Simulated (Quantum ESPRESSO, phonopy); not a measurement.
# BeSe (F-43m): phonons against volume, part 3 of 3

Wanted: mode Grüneisen parameters of BeSe and a free-energy fit over volumes.

Experimental results on record:
- bulk modulus 92 GPa near room temperature (given in “High-Throughput Prediction of Finite-Temperature Properties using the Quasi-Harmonic Approximation”, 2016, arXiv:1603.06924)

Quantum ESPRESSO 7.5; DFT PBE, scalar-relativistic, plane waves, GBRV ultrasoft pseudopotentials.

So far. Step 32 (Lattice dynamics at this volume, V/V0 1.06): The time given is that of the 2 pw.x runs on displaced cells behind this step.

The database entry behind the starting cell differs from later determinations by our own check (about 1.3 % short), so it need not match the best structure at ambient conditions.

## (33) Mode Grüneisen parameters (continued)

Volume series, by row:

| V/V0 | V (Å³/atom) | pressure (GPa) | E - E0 (meV/atom) | gap (eV) | zero-point energy (meV/atom) | lowest on the path (cm⁻¹) | highest at Gamma without the LO-TO term (cm⁻¹) |
| --- | --- | --- | --- | --- | --- | --- | --- |
| 0.97 | 16.86 | 2.468 | 4.064 | 2.603 | 62.16 | 0 | 514.5 |
| 0.985 | 17.12 | 1.203 | 1.026 | 2.637 | 61 | 0 | 503.4 |
| 1 | 17.38 | 0.029 | 0 | 2.669 | 59.88 | 0 | 492.8 |
| 1.015 | 17.64 | -1.062 | 0.813 | 2.7 | 58.8 | 0 | 482.5 |
| 1.03 | 17.9 | -2.076 | 3.343 | 2.729 | 57.73 | 0 | 472.4 |
| 1.045 | 18.16 | -3.018 | 7.465 | 2.757 | 56.69 | 0 | 462.5 |
| 1.06 | 18.42 | -3.893 | 13.06 | 2.783 | 55.66 | 0 | 452.9 |

The optical frequency at Gamma without the LO-TO term, mode 4 by V/V0:

| V/V0 | optical frequency at Gamma without the LO-TO term, mode 4 (cm⁻¹) |
| --- | --- |
| 0.9700 | 514 |
| 0.9850 | 503 |
| 1.0000 | 493 |
| 1.0150 | 482 |
| 1.0300 | 472 |
| 1.0450 | 462 |
| 1.0600 | 453 |

Grüneisen at points, by row:

| point | branch | frequency (cm⁻¹) | mode Grüneisen parameter |
| --- | --- | --- | --- |
| Γ | 4 | 492.8 | 1.42 |
| Γ | 6 | 560.8 | 0.98 |
| X | 1 | 139.9 | -0.17 |
| X | 3 | 216.6 | 1.1 |
| X | 4 | 442.2 | 1.91 |
| X | 6 | 596.6 | 0.99 |
| U | 1 | 129.6 | -0.19 |
| U | 2 | 172.6 | 0.26 |
| U | 3 | 203 | 1.12 |
| U | 4 | 454.3 | 1.8 |
| U | 5 | 477.1 | 1.6 |
| U | 6 | 557.6 | 1.15 |
| K | 1 | 129.6 | -0.19 |
| K | 2 | 172.6 | 0.26 |
| K | 3 | 203 | 1.12 |
| K | 4 | 454.3 | 1.8 |
| K | 5 | 477.1 | 1.6 |
| K | 6 | 557.6 | 1.15 |
| L | 1 | 99.4 | -0.24 |
| L | 3 | 216.3 | 1.01 |
| L | 4 | 476.7 | 1.61 |
| L | 6 | 552.3 | 1.13 |
| W | 1 | 156.4 | 0.21 |
| W | 2 | 162.7 | 0.08 |
| W | 3 | 198.8 | 1.16 |
| W | 4 | 445.7 | 1.88 |
| W | 5 | 517.6 | 1.28 |
| W | 6 | 525.8 | 1.37 |

## (34) Quasi-harmonic fit by phonopy

Numbers from this step:

| Quantity | Value |
| --- | --- |
| volume expansion coefficient at 300 K | 21.54 1e-6/K |
| isothermal bulk modulus at 300 K | 72.49 GPa |
| C_P at 300 K | 20.07 J/mol-atom/K |
| Grüneisen parameter at 300 K | 0.829 |

Energy (each curve on its own zero) against volume; values in meV/atom:

| volume (Å³/atom) | static | F at 0 K | F at 300 K | F at 900 K |
| --- | --- | --- | --- | --- |
| 16.857 | 4.06 | 7.39 | 8.43 | 14.2 |
| 17.118 | 1.03 | 3.18 | 3.9 | 7.72 |
| 17.378 | 0 | 1.04 | 1.42 | 3.37 |
| 17.639 | 0.81 | 0.76 | 0.8 | 0.85 |
| 17.900 | 3.34 | 2.22 | 1.88 | -0.01 |
| 18.160 | 7.46 | 5.3 | 4.58 | 0.74 |
| 18.421 | 13.1 | 9.88 | 8.76 | 2.95 |

Phonopy-qha, vinet fit of F(V) at each temperature; no electronic free energy. Qha vinet, by row:

| T (K) | fitted volume (Å³/atom) | alpha_V (1e-6/K) | B_T (GPa) | C_P (J/mol-atom/K) | Grueneisen |
| --- | --- | --- | --- | --- | --- |
| 100 | 17.55 | 4.84 | 73.92 | 9.383 | 0.4028 |
| 150 | 17.56 | 9.91 | 73.68 | 13.17 | 0.5864 |
| 200 | 17.57 | 14.83 | 73.34 | 16.22 | 0.7107 |
| 250 | 17.58 | 18.69 | 72.93 | 18.47 | 0.7845 |
| 300 | 17.6 | 21.54 | 72.49 | 20.07 | 0.8292 |
| 350 | 17.62 | 23.65 | 72.02 | 21.22 | 0.858 |
| 400 | 17.64 | 25.24 | 71.54 | 22.06 | 0.8777 |
| 450 | 17.66 | 26.48 | 71.05 | 22.69 | 0.8919 |
| 500 | 17.69 | 27.49 | 70.54 | 23.17 | 0.9026 |
| 550 | 17.71 | 28.32 | 70.03 | 23.55 | 0.9111 |
| 600 | 17.74 | 29.03 | 69.51 | 23.86 | 0.918 |
| 650 | 17.76 | 29.66 | 68.98 | 24.12 | 0.9239 |
| 700 | 17.79 | 30.23 | 68.44 | 24.33 | 0.929 |
| 750 | 17.82 | 30.76 | 67.89 | 24.52 | 0.9337 |
| 800 | 17.85 | 31.25 | 67.34 | 24.68 | 0.9379 |
| 850 | 17.87 | 31.72 | 66.78 | 24.82 | 0.9418 |

Volume expansion coefficient, phonopy-qha, Vinet against temperature:

temperature (K), volume expansion coefficient, phonopy-qha, Vinet (1e-6/K) and a bar:
```
       75        2.8 
      100        4.8 ##
      125        7.3 #####
      150        9.9 #######
      175       12.5 ##########
      225       16.9 ###############
      250       18.7 ################
      275       20.2 ##################
      300       21.5 ###################
      325       22.7 ####################
      350       23.6 #####################
      375       24.5 ######################
      400       25.2 #######################
      425       25.9 ########################
      450       26.5 ########################
      500       27.5 #########################
      525       27.9 ##########################
      550       28.3 ##########################
      575       28.7 ###########################
      600       29.0 ###########################
      625       29.4 ###########################
      650       29.7 ############################
      675       29.9 ############################
      700       30.2 ############################
      725       30.5 #############################
      775       31.0 #############################
      800       31.2 #############################
      825       31.5 ##############################
      850       31.7 ##############################
      875       31.9 ##############################
```

The fit gives a volume expansion of 21.5 × 10⁻⁶/K at 300 K.

## (35) What came out

* volume expansion coefficient at 300 K: 21.54 1e-6/K
* isothermal bulk modulus at 300 K: 72.49 GPa
* C_P at 300 K: 20.07 J/mol-atom/K
* Grüneisen parameter at 300 K: 0.829
* mean mode Grüneisen parameter at 300 K: 0.806

Near room temperature BeSe expands by 21.5 × 10⁻⁶/K in volume by PBE, with C_P = 20.1 J/(mol K) per mole of atoms and B_T = 72.5 GPa. The q-mesh is coarse, and the expansion can converge slowly with it. C_P at room temperature is 80 % of the classical 3R an atom, so the stiffest modes are still partly frozen out. A measured bulk modulus near room temperature is 92 GPa (arXiv:1603.06924); the calculated 72.5 GPa differs by -21 %. The table does not say whether its value is isothermal or adiabatic. The heat-capacity-weighted Grüneisen parameter goes from 0.159 at 50 K to 0.9 at 800 K; 17 % of the modes stiffen on expansion. Weighting γ by the density of states and each mode's heat capacity at 300 K, modes below 200 cm⁻¹ give about 16 % of the sum of γC that drives the expansion, those up to 400 cm⁻¹ 11 % and the rest 73 %. Among the labelled points γ is largest for branch 4 at X (442 cm⁻¹, 1.9) and most negative for branch 1 at L (99.4 cm⁻¹, -0.24). The supercell is small: only its own wavevectors are exact, and branches between them are interpolated and can be misplaced.

Measured cost of this study's runs, whether or not they are used above (PBE, BeSe, cutoff 45 Ry), on shared hosts:

| program | run | atoms | k-mesh | supercell | hardware | runs | wall time |
| --- | --- | --- | --- | --- | --- | --- | --- |
| Quantum ESPRESSO's pw.x | SCF | 2 | 6×6×6 | – | 8 MPI ranks of Arm Neoverse V2 | 1 | 1.5 s |
| Quantum ESPRESSO's pw.x | cell relaxation | 2 | 8×8×8 | – | 8 MPI ranks of Arm Neoverse V2 | 1 | 6.7 s |
| Quantum ESPRESSO's pw.x | SCF | 2 | 8×8×8 | – | 8 MPI ranks of Arm Neoverse V2 | 7 | 2.1 to 2.3 s each |
| Quantum ESPRESSO's ph.x | phonons by linear response | 2 | 8×8×8 | – | 8 MPI ranks of Arm Neoverse V2 | 7 | 22 to 26 s each |
| Quantum ESPRESSO's pw.x | SCF | 16 in the unit cell | 3×3×3 | 2×2×2 | 4 MPI ranks of Arm Neoverse V2 | 8 | 55 to 65 s each |

Each time is that of one step. Some steps read the files of earlier runs, which need not all be listed here.

[Logs are printed without paths, hosts, clocks, repeated set-up lines and the standing remarks that a program may print on its own settings, such as how far it seeks lower states.]

[Hosts, paths, dates, database ids (printed as entryN), source tags and the programs' standing remarks are cut or masked in the printed files.]

[A step with changed settings may run another functional than the one named; its input shows which.]

[Of the runs on displaced cells, only some may be shown.]
